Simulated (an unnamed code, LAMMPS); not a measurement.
# An extra electron or hole in a frame of Ca2+ TFSI- in gamma-butyrolactone and dimethyl carbonate from 330 K (146 atoms)

Aim: add and remove one electron in a frame of Ca2+ TFSI- in gamma-butyrolactone and dimethyl carbonate from 330 K (146 atoms), with atoms held and relaxed, and read trapping energy and localisation.

Method: Kohn-Sham DFT, PBE+D3(BJ), PAW (set soft_2), plane waves, in the unnamed code.

### Step 1. The starting structure

The cell holds 146 atoms: 4 N, 8 S, 34 O, 32 C, 24 F, 42 H and 2 Ca. Cell: a = 12.462 Å, b = 12.462 Å, c = 12.462 Å, α = 90.0°, β = 90.0°, γ = 90.0°. 3 gamma-butyrolactone, 4 dimethyl carbonate, 2 Ca2+, 4 TFSI- placed at random, at 1.56 g/cm³; overlaps pushed apart, then 10 ps at 550 K with divalent ions of Li, Roberts, Chakravorty and Merz (J. Chem. Theory Comput. 9, 2733 (2013)); MMFF94 bonds, angles, torsions, charges and radii (Halgren, J. Comput. Chem. 17, 490 (1996)) in harmonic and 12-6 forms; charges of ions scaled by 0.8. Snapshot after 30 ps at 330 K and fixed volume.

Limits known from the start: The network of contacts between molecules at the start is that of the classical potential that made the cell, and needn't be the one that DFT or experiment would give. Sampling is at Γ alone, for a cell whose shortest periodic width is 12 Å. The liquid is relaxed first, so the results are those of a frozen frame at zero temperature.

### Step 2. Single point at the start

A single point comes first, to see the forces before anything moves.

Input file input.yaml:

```yaml
crystal:
  lattice:
    - [12.46183, 0.0, 0.0]
    - [0.0, 12.46183, 0.0]
    - [0.0, 0.0, 12.46183]
  atoms:
    - { symbol: "N", position: [0.25173, 0.68551, 0.63787] }
    - { symbol: S, position: [0.34758, 0.62097, 0.5819] }
    - { symbol: O, position: [0.45326, 0.63996, 0.62627] }
    - { symbol: O, position: [0.33027, 0.50917, 0.5526] }
    - { symbol: C, position: [0.355, 0.69004, 0.45691] }
    - { symbol: F, position: [0.34879, 0.79913, 0.45481] }
    - { symbol: F, position: [0.4507, 0.66818, 0.40259] }
    - { symbol: F, position: [0.27703, 0.65273, 0.39369] }
    - { symbol: S, position: [0.20191, 0.62444, 0.73498] }
    - { symbol: O, position: [0.12019, 0.67817, 0.79651] }
    - { symbol: O, position: [0.17238, 0.51181, 0.71675] }
    - { symbol: C, position: [0.31563, 0.62851, 0.82298] }
    - { symbol: F, position: [0.37692, 0.71954, 0.81056] }
    - { symbol: F, position: [0.28149, 0.62821, 0.92939] }
    - { symbol: F, position: [0.37971, 0.54231, 0.81211] }
    - { symbol: "N", position: [0.27948, 0.09866, 0.79273] }
    - { symbol: S, position: [0.3159, 0.21418, 0.82326] }
    - { symbol: O, position: [0.42979, 0.23387, 0.83742] }
    - { symbol: O, position: [0.25862, 0.30572, 0.7764] }
    - { symbol: C, position: [0.26941, 0.21195, 0.95842] }
    - { symbol: F, position: [0.35667, 0.19268, 0.02759] }
    - { symbol: F, position: [0.23288, 0.31413, 0.98797] }
    - { symbol: F, position: [0.18546, 0.14419, 0.98507] }
    - { symbol: S, position: [0.1634, 0.10218, 0.74381] }
    - { symbol: O, position: [0.07073, 0.12428, 0.81494] }
    - { symbol: O, position: [0.16289, 0.15552, 0.64234] }
    - { symbol: C, position: [0.15717, 0.96199, 0.70971] }
    - { symbol: F, position: [0.05928, 0.92613, 0.70758] }
    - { symbol: F, position: [0.18884, 0.93196, 0.61151] }
    - { symbol: F, position: [0.20576, 0.89519, 0.7851] }
    - { symbol: "N", position: [0.8105, 0.33748, 0.58618] }
    - { symbol: S, position: [0.79288, 0.40211, 0.694] }
    [... 108 atom lines left out ...]
    - { symbol: H, position: [0.34803, 0.7806, 0.07618] }
    - { symbol: H, position: [0.1676, 0.02275, 0.29951] }
    - { symbol: H, position: [0.14647, 0.94434, 0.41542] }
    - { symbol: H, position: [0.03777, 0.98647, 0.3313] }
    - { symbol: Ca, position: [0.19516, 0.35825, 0.60068] }
    - { symbol: Ca, position: [0.86838, 0.15752, 0.88411] }
kpoints:
  mp_grid: { grid: [1, 1, 1] }
hamiltonian:
  xc: pbe
  dispersion: d3bj
scf:
  occupations: { method: fixed }
output:
  forces: true
```

Started as:

```sh
$ dft run input.yaml --threads 4 --pin off --max-ram 8192MiB --backend cpu --events-out ev --progress --plain --runs-dir out
```

Numbers of over 12 decimals in the logs are rounded to 6 here.

Log:

```text
Engine: dft, aarch64-unknown-linux-gnu
Pseudopotentials: kind: paw
Pseudopotential: N, paw, valence charge 5, recommended cutoff 420 eV (normal), N.paw
Pseudopotential: S, paw, valence charge 6, recommended cutoff 420 eV (normal), S.paw
Pseudopotential: O, paw, valence charge 6, recommended cutoff 420 eV (normal), O.paw
Pseudopotential: C, paw, valence charge 4, recommended cutoff 420 eV (normal), C.paw
Pseudopotential: F, paw, valence charge 7, recommended cutoff 420 eV (normal), F.paw
Pseudopotential: H, paw, valence charge 1, recommended cutoff 420 eV (normal), H.paw
Pseudopotential: Ca, paw, valence charge 10, recommended cutoff 420 eV (normal), Ca.paw
[... 5 lines on functional and potentials left out ...]
Crystal: 146 atoms, lattice volume = 1935.287 Å³
Basis set: ecut = 420 eV, 37705 PW (Γ), exchange–correlation on 180×180×180 points (8 copies of the dense FFT grid, shifted against one another)
Bands: 461, of which v1, the nominal top of the filled ones, is band 315 counted from 1 (314 counted from 0)
Symmetry: 1 space group operations
Space group: P1 (ITA 1), of the structure as read, at distance tolerance 1.2e-4 Å
k-points: 1
[... 15 lines on functional and potentials left out ...]
Initial density: superposition of atomic densities (neutral atoms: chi_scale 0, normalization atom), corrected by the library's trained network
Initial wavefunctions: pseudopotential atomic-orbital guess
Functional: x = pbe(κ = 0.804, μ = 0.219515), c = pbe(β = 0.066725)
SCF iter   1: F=—  HF=-59750.057827 eV  |F-HF|=—  |Δ(HF+E_count)|=         —  Δρ=6.16e-3  dr2=8.20e-1  ethr=1.77e-3  ⟨swp⟩=5.0  Hψ=1554  notcnv=0  defer=143
preconditioner: auto → Resta (q_TF=auto, 2.263 Å⁻¹)  ε∞=2.5  [insulator: Δε(μ)=4.406 eV  Ē_g=17.010 eV  n_scr=388 (ndim 8)  ℏωp=20.8 eV  f_vac=0.321  ε∞_Penn≈2.5]
SCF iter   2: F=—  HF=-59749.829924 eV  |F-HF|=—  |Δ(HF+E_count)|=   2.28e-1  Δρ=3.10e-3  dr2=1.89e-1  ethr=1.30e-4  ⟨swp⟩=3.0  Hψ=739  notcnv=0  defer=144
SCF iter   3: F=—  HF=-59749.815674 eV  |F-HF|=—  |Δ(HF+E_count)|=   1.42e-2  Δρ=1.51e-3  dr2=6.39e-2  ethr=3.00e-5  ⟨swp⟩=3.0  Hψ=604  notcnv=0  defer=95
automatic band count: iteration 3 solves 412 bands in place of 461: the levels show a gap, and the empty bands left out lie too high to hold charge; the band table lists the bands solved (type scf.n_extra_bands for more)
SCF iter   4: F=—  HF=-59749.802393 eV  |F-HF|=—  |Δ(HF+E_count)|=   1.33e-2  Δρ=6.10e-4  dr2=9.84e-3  ethr=1.01e-5  ⟨swp⟩=3.0  Hψ=599  notcnv=0  defer=95
SCF iter   5: F=—  HF=-59749.800245 eV  |F-HF|=—  |Δ(HF+E_count)|=   2.15e-3  Δρ=3.66e-4  dr2=2.70e-3  ethr=1.56e-6  ⟨swp⟩=2.0  Hψ=701  notcnv=0  defer=95
SCF iter   6: F=—  HF=-59749.799641 eV  |F-HF|=—  |Δ(HF+E_count)|=   6.04e-4  Δρ=1.19e-4  dr2=2.67e-4  ethr=4.29e-7  ⟨swp⟩=2.0  Hψ=618  notcnv=0  defer=95
SCF iter   7: F=—  HF=-59749.799643 eV  |F-HF|=—  |Δ(HF+E_count)|=   1.67e-6  Δρ=6.37e-5  dr2=7.54e-5  ethr=4.24e-8  ⟨swp⟩=2.0  Hψ=599  notcnv=0  defer=95
SCF iter   8: F=—  HF=-59749.803935 eV  |F-HF|=—  |Δ(HF+E_count)|=   4.29e-3  Δρ=1.89e-5  dr2=7.34e-6  ethr=1.20e-8  ⟨swp⟩=2.0  Hψ=693  notcnv=0  defer=94
SCF iter   9: F=—  HF=-59749.803935 eV  |F-HF|=—  |Δ(HF+E_count)|=   1.08e-7  Δρ=7.74e-6  dr2=1.34e-6  ethr=1.16e-9  ⟨swp⟩=2.0  Hψ=594  notcnv=0  defer=94
SCF iter  10: F=—  HF=-59749.803935 eV  |F-HF|=—  |Δ(HF+E_count)|=   1.20e-7  Δρ=4.09e-6  dr2=3.42e-7  ethr=2.12e-10  ⟨swp⟩=2.0  Hψ=616  notcnv=0  defer=94
SCF iter  11: F=-59749.803935 eV  HF=-59749.803935 eV  |F-HF|=1.05e-8  |Δ(HF+E_count)|=   5.48e-8  Δρ=1.18e-6  dr2=3.72e-8  ethr=1.59e-11  ⟨swp⟩=4.0  Hψ=1271  notcnv=0
SCF 1 converged in 11 iterations: F = -59749.803935 eV  dr2 = 3.72e-8
  greatest PAW one-centre occupation: 0.995 electrons in one spin orbital (limit 2), on the Ca atom at site 144 (counted from 0), in its partial waves of l = 0
SCF converged after 11 iterations
Free energy (F): -59749.803935 eV
Harris-Foulkes:  -59749.803935 eV  (|F-HF|=1.05e-8)
Internal energy: -59749.803935 eV  (E = F + TS)
E sigma→0 (E₀):  -59749.803935 eV
Fermi energy:    -0.367813 eV
--- Per-component energies (eV) ---
  E_band       = -5982.793562
  E_kinetic    = 16420.925933
  E_local      = -71506.090518  (includes V_loc(G=0)·N_el)
  E_nonlocal   = 4849.264044
  E_hartree    = 28459.337950
  E_xc         = -7605.885566
  E_vxc        = -9362.767667  (∫ρ·V_xc dr)
  E_paw        = -20424.821688  (= ΣΔE_a)
  E_vpaw       = -3302.866511  (= ΣTr[D̂ρ^β])
  E_aug_tail   = 0.075385  (compensation charges beyond the density's cutoff)
  E_ewald      = -9934.003576
  E_disp       = -8.605898  (pairwise vdW)
  E_smearing   = -0.000000  (= −TS)
  E_closure    = -0.000000  (closes the sum)
  Σ components = -59749.803935   (vs F -59749.803935, Δ=0.00e0)
--- Forces (eV/Å), atoms counted from 1 ---
  atom   1  N     -0.07227225     0.00731655    -0.93179797
  atom   2  S      2.18015770    -0.24411821     0.46141058
  atom   3  O     -0.13524016     0.37429530     0.23154533
  atom   4  O     -0.88951061    -0.26736784     0.04370948
  atom   5  C      1.00299384     1.63668512    -3.16336181
  atom   6  F     -0.20833261    -0.97357363     1.16013948
  atom   7  F     -0.80031901    -0.26467189     1.10086789
  atom   8  F     -0.73183628    -0.22304377    -0.35923415
  atom   9  S     -1.95373677    -1.05085164     0.83019598
  atom  10  O     -0.14573436     1.11619998    -0.60753836
  atom  11  O      0.61833662    -0.14533568    -0.27084802
  atom  12  C      1.78350174     0.22651273     2.91887608
  atom  13  F     -0.83900282    -0.86356085     0.27799734
  atom  14  F      0.20339810    -0.01625694    -1.07434711
[...]
atom 145  Ca     0.56018250     0.20744471    -0.05795208
  atom 146  Ca     0.06146345    -0.13778040     0.06608067
  max |Σ_I F_I| component: 6.47e-5 eV/Å
```

Elapsed: 18 s, on 4 threads of Arm Neoverse V2, shared host; peak memory 2.5 GiB; 71 s of CPU time.

In the SCF lines HF is the Harris–Foulkes energy and dr2 the Hartree energy of the density residual, in eV; the loop may stop once dr2 is under the threshold and the program's other checks hold. Hψ counts applications of the Hamiltonian.

The r.m.s. force at the start is 1.1 eV/Å.

### Step 3. Relaxation

With the cell held, the atoms are moved downhill towards a nearby minimum.

Input file input.yaml:

```yaml
crystal:
  lattice:
    - [12.46183, 0.0, 0.0]
    - [0.0, 12.46183, 0.0]
    - [0.0, 0.0, 12.46183]
  atoms:
    [... the 146 atom lines of step 2 ...]
kpoints:
  mp_grid: { grid: [1, 1, 1] }
hamiltonian:
  xc: pbe
  dispersion: d3bj
scf:
  occupations: { method: fixed }
output:
  forces: true
relax:
  f_tol: 0.06
  max_steps: 150
```

Log:

```text
[...]
Crystal: 146 atoms, lattice volume = 1935.287 Å³
Basis set: ecut = 420 eV, 37705 PW (Γ), exchange–correlation on 180×180×180 points (8 copies of the dense FFT grid, shifted against one another)
Bands: 461, of which v1, the nominal top of the filled ones, is band 315 counted from 1 (314 counted from 0)
Symmetry: 1 space group operations
[...]
k-points: 1
[...]
SCF iter   1: F=—  HF=-59750.057828 eV  |F-HF|=—  |Δ(HF+E_count)|=         —  Δρ=6.16e-3  dr2=8.20e-1  ethr=1.77e-3  ⟨swp⟩=5.0  Hψ=1554  notcnv=0  defer=143
[...]
SCF iter   7: F=-59749.803893 eV  HF=-59749.803947 eV  |F-HF|=5.48e-5  |Δ(HF+E_count)|=   1.24e-5  Δρ=6.38e-5  dr2=7.63e-5  ethr=1.43e-8  ⟨swp⟩=3.0  Hψ=1484  notcnv=0
SCF 1 converged in 7 iterations: F = -59749.803893 eV  dr2 = 7.63e-5
[...]
relax step   1: F+E_penalty+E_count = -59749.80389255 eV  Δ(F+E_penalty+E_count) = +0.000e0 eV  max|allowed force component| = 4.458e0 eV/Å  Δτ_max = 0.0000 Å  (7 SCF iters, dr2 threshold 9.00e-5 eV, accepted)
[... from here on, the SCF cycles and remarks between the steps are left out ...]
relax step   2: F+E_penalty+E_count = -59755.96285094 eV  Δ(F+E_penalty+E_count) = -6.159e0 eV  max|allowed force component| = 2.669e0 eV/Å  Δτ_max = 0.1939 Å  (7 SCF iters, dr2 threshold 1.00e-4 eV, accepted)
relax step   3: F+E_penalty+E_count = -59757.65453355 eV  Δ(F+E_penalty+E_count) = -1.692e0 eV  max|allowed force component| = 1.465e0 eV/Å  Δτ_max = 0.1993 Å  (7 SCF iters, dr2 threshold 1.00e-4 eV, accepted)
relax step   4: F+E_penalty+E_count = -59758.32081068 eV  Δ(F+E_penalty+E_count) = -6.663e-1 eV  max|allowed force component| = 7.990e-1 eV/Å  Δτ_max = 0.1934 Å  (7 SCF iters, dr2 threshold 1.00e-4 eV, accepted)
relax step   5: F+E_penalty+E_count = -59758.66635503 eV  Δ(F+E_penalty+E_count) = -3.455e-1 eV  max|allowed force component| = 5.927e-1 eV/Å  Δτ_max = 0.1946 Å  (7 SCF iters, dr2 threshold 1.00e-4 eV, accepted)
relax step   6: F+E_penalty+E_count = -59758.88902581 eV  Δ(F+E_penalty+E_count) = -2.227e-1 eV  max|allowed force component| = 4.381e-1 eV/Å  Δτ_max = 0.1947 Å  (7 SCF iters, dr2 threshold 1.00e-4 eV, accepted)
relax step   7: F+E_penalty+E_count = -59759.05768739 eV  Δ(F+E_penalty+E_count) = -1.687e-1 eV  max|allowed force component| = 3.854e-1 eV/Å  Δτ_max = 0.1947 Å  (7 SCF iters, dr2 threshold 1.00e-4 eV, accepted)
relax step   8: F+E_penalty+E_count = -59759.18361765 eV  Δ(F+E_penalty+E_count) = -1.259e-1 eV  max|allowed force component| = 4.048e-1 eV/Å  Δτ_max = 0.1941 Å  (7 SCF iters, dr2 threshold 8.12e-5 eV, accepted)
relax step   9: F+E_penalty+E_count = -59759.27389578 eV  Δ(F+E_penalty+E_count) = -9.028e-2 eV  max|allowed force component| = 5.009e-1 eV/Å  Δτ_max = 0.1949 Å  (7 SCF iters, dr2 threshold 1.00e-4 eV, accepted)
relax step  10: F+E_penalty+E_count = -59759.31728678 eV  Δ(F+E_penalty+E_count) = -4.339e-2 eV  max|allowed force component| = 5.382e-1 eV/Å  Δτ_max = 0.1947 Å  (7 SCF iters, dr2 threshold 1.00e-4 eV, accepted)
relax step  11: F+E_penalty+E_count = -59759.37030442 eV  Δ(F+E_penalty+E_count) = -5.302e-2 eV  max|allowed force component| = 4.414e-1 eV/Å  Δτ_max = 0.1249 Å  (6 SCF iters, dr2 threshold 1.00e-4 eV, accepted)
relax step  12: F+E_penalty+E_count = -59759.41540997 eV  Δ(F+E_penalty+E_count) = -4.511e-2 eV  max|allowed force component| = 3.614e-1 eV/Å  Δτ_max = 0.1050 Å  (6 SCF iters, dr2 threshold 1.00e-4 eV, accepted)
relax step  13: F+E_penalty+E_count = -59759.45790730 eV  Δ(F+E_penalty+E_count) = -4.250e-2 eV  max|allowed force component| = 3.467e-1 eV/Å  Δτ_max = 0.1949 Å  (6 SCF iters, dr2 threshold 8.76e-5 eV, accepted)
relax step  14: F+E_penalty+E_count = -59759.48520715 eV  Δ(F+E_penalty+E_count) = -2.730e-2 eV  max|allowed force component| = 4.703e-1 eV/Å  Δτ_max = 0.1949 Å  (6 SCF iters, dr2 threshold 8.06e-5 eV, accepted)
relax step  15: F+E_penalty+E_count = -59759.50649150 eV  Δ(F+E_penalty+E_count) = -2.128e-2 eV  max|allowed force component| = 6.743e-1 eV/Å  Δτ_max = 0.1949 Å  (6 SCF iters, dr2 threshold 1.00e-4 eV, accepted)
relax step  16: F+E_penalty+E_count = -59759.52759013 eV  Δ(F+E_penalty+E_count) = -2.110e-2 eV  max|allowed force component| = 5.434e-1 eV/Å  Δτ_max = 0.0916 Å  (6 SCF iters, dr2 threshold 1.00e-4 eV, accepted)
relax step  17: F+E_penalty+E_count = -59759.56014619 eV  Δ(F+E_penalty+E_count) = -3.256e-2 eV  max|allowed force component| = 3.024e-1 eV/Å  Δτ_max = 0.1950 Å  (6 SCF iters, dr2 threshold 1.00e-4 eV, accepted)
relax step  18: F+E_penalty+E_count = -59759.57340460 eV  Δ(F+E_penalty+E_count) = -1.326e-2 eV  max|allowed force component| = 3.533e-1 eV/Å  Δτ_max = 0.1947 Å  (7 SCF iters, dr2 threshold 2.83e-5 eV, accepted)
relax step  19: F+E_penalty+E_count = -59759.58656039 eV  Δ(F+E_penalty+E_count) = -1.316e-2 eV  max|allowed force component| = 4.005e-1 eV/Å  Δτ_max = 0.1009 Å  (6 SCF iters, dr2 threshold 3.86e-5 eV, accepted)
relax step  20: F+E_penalty+E_count = -59759.59940294 eV  Δ(F+E_penalty+E_count) = -1.284e-2 eV  max|allowed force component| = 2.485e-1 eV/Å  Δτ_max = 0.0420 Å  (5 SCF iters, dr2 threshold 1.00e-4 eV, accepted)
relax step  21: F+E_penalty+E_count = -59759.61137569 eV  Δ(F+E_penalty+E_count) = -1.197e-2 eV  max|allowed force component| = 1.376e-1 eV/Å  Δτ_max = 0.0766 Å  (6 SCF iters, dr2 threshold 2.38e-5 eV, accepted)
relax step  22: F+E_penalty+E_count = -59759.62273318 eV  Δ(F+E_penalty+E_count) = -1.136e-2 eV  max|allowed force component| = 1.251e-1 eV/Å  Δτ_max = 0.1659 Å  (7 SCF iters, dr2 threshold 5.81e-6 eV, accepted)
relax step  23: F+E_penalty+E_count = -59759.62689903 eV  Δ(F+E_penalty+E_count) = -4.166e-3 eV  max|allowed force component| = 1.871e-1 eV/Å  Δτ_max = 0.1276 Å  (7 SCF iters, dr2 threshold 4.80e-6 eV, accepted)
relax step  24: F+E_penalty+E_count = -59759.63082274 eV  Δ(F+E_penalty+E_count) = -3.924e-3 eV  max|allowed force component| = 1.011e-1 eV/Å  Δτ_max = 0.0181 Å  (5 SCF iters, dr2 threshold 2.89e-5 eV, accepted)
relax step  25: F+E_penalty+E_count = -59759.63445018 eV  Δ(F+E_penalty+E_count) = -3.627e-3 eV  max|allowed force component| = 1.037e-1 eV/Å  Δτ_max = 0.0545 Å  (9 SCF iters, accepted)
relax step  26: F+E_penalty+E_count = -59759.63577078 eV  Δ(F+E_penalty+E_count) = -1.321e-3 eV  max|allowed force component| = 1.317e-1 eV/Å  Δτ_max = 0.0623 Å  (9 SCF iters, accepted)
relax step  27: F+E_penalty+E_count = -59759.63711508 eV  Δ(F+E_penalty+E_count) = -1.344e-3 eV  max|allowed force component| = 3.279e-2 eV/Å  Δτ_max = 0.0121 Å  (5 SCF iters, dr2 threshold 1.73e-5 eV, accepted)
relax step  28: F+E_penalty+E_count = -59759.63711747 eV  Δ(F+E_penalty+E_count) = -2.382e-6 eV  max|allowed force component| = 3.277e-2 eV/Å  Δτ_max = 0.0000 Å  (4 SCF iters, accepted)
SCF converged after 4 iterations
Free energy (F): -59759.637117 eV
[...]
Internal energy: -59759.637117 eV  (E = F + TS)
E sigma→0 (E₀):  -59759.637117 eV
Fermi energy:    -0.516088 eV
[...]
Σ components = -59759.637117   (vs F -59759.637117, Δ=0.00e0)
--- Forces (eV/Å), atoms counted from 1 ---
  atom   1  N     -0.00524620     0.00337902     0.00380845
  atom   2  S      0.01281886    -0.00611775    -0.00738420
  atom   3  O     -0.00711692     0.00208356     0.00300871
  atom   4  O     -0.00477168     0.00357336    -0.00492739
[...]
atom 146  Ca     0.00771983    -0.00170161     0.00327521
  max |Σ_I F_I| component: 2.12e-4 eV/Å
--- Relaxed structure (28 steps of the walk, 28 accepted, 0 SCFs on fresh bases) ---
  F+E_penalty+E_count = -59759.63711747 eV   max|allowed force component| = 3.277e-2 eV/Å
  atoms:
    - { symbol: N, position: [0.243240, 0.688882, 0.679231] }
    - { symbol: S, position: [0.346334, 0.635690, 0.624238] }
    - { symbol: O, position: [0.446811, 0.672032, 0.668932] }
    - { symbol: O, position: [0.335069, 0.520956, 0.600435] }
[...]
- { symbol: Ca, position: [0.854269, 0.152862, 0.907173] }
```

Wall time 6.4 min (4 threads); peak memory 2.5 GiB; 25 min of CPU time.

The relaxation converged after 28 steps, 9.83 eV below its start, with a largest force component of 0.033 eV/Å.

[end of part 1 of 4]

[Logs are printed without paths, hosts, clocks, repeated set-up lines and the standing remarks that a program may print on its own settings, such as how far it seeks lower states.]

[Hosts, paths, dates, database ids (printed as entryN), source tags and the programs' standing remarks are cut or masked in the printed files.]

[The MMFF94 radii named for the starting cell were scaled by 0.96; in molecules described by MMFF94, hydrogen bound to N, O or S took a small fixed 12-6 site in their place.]
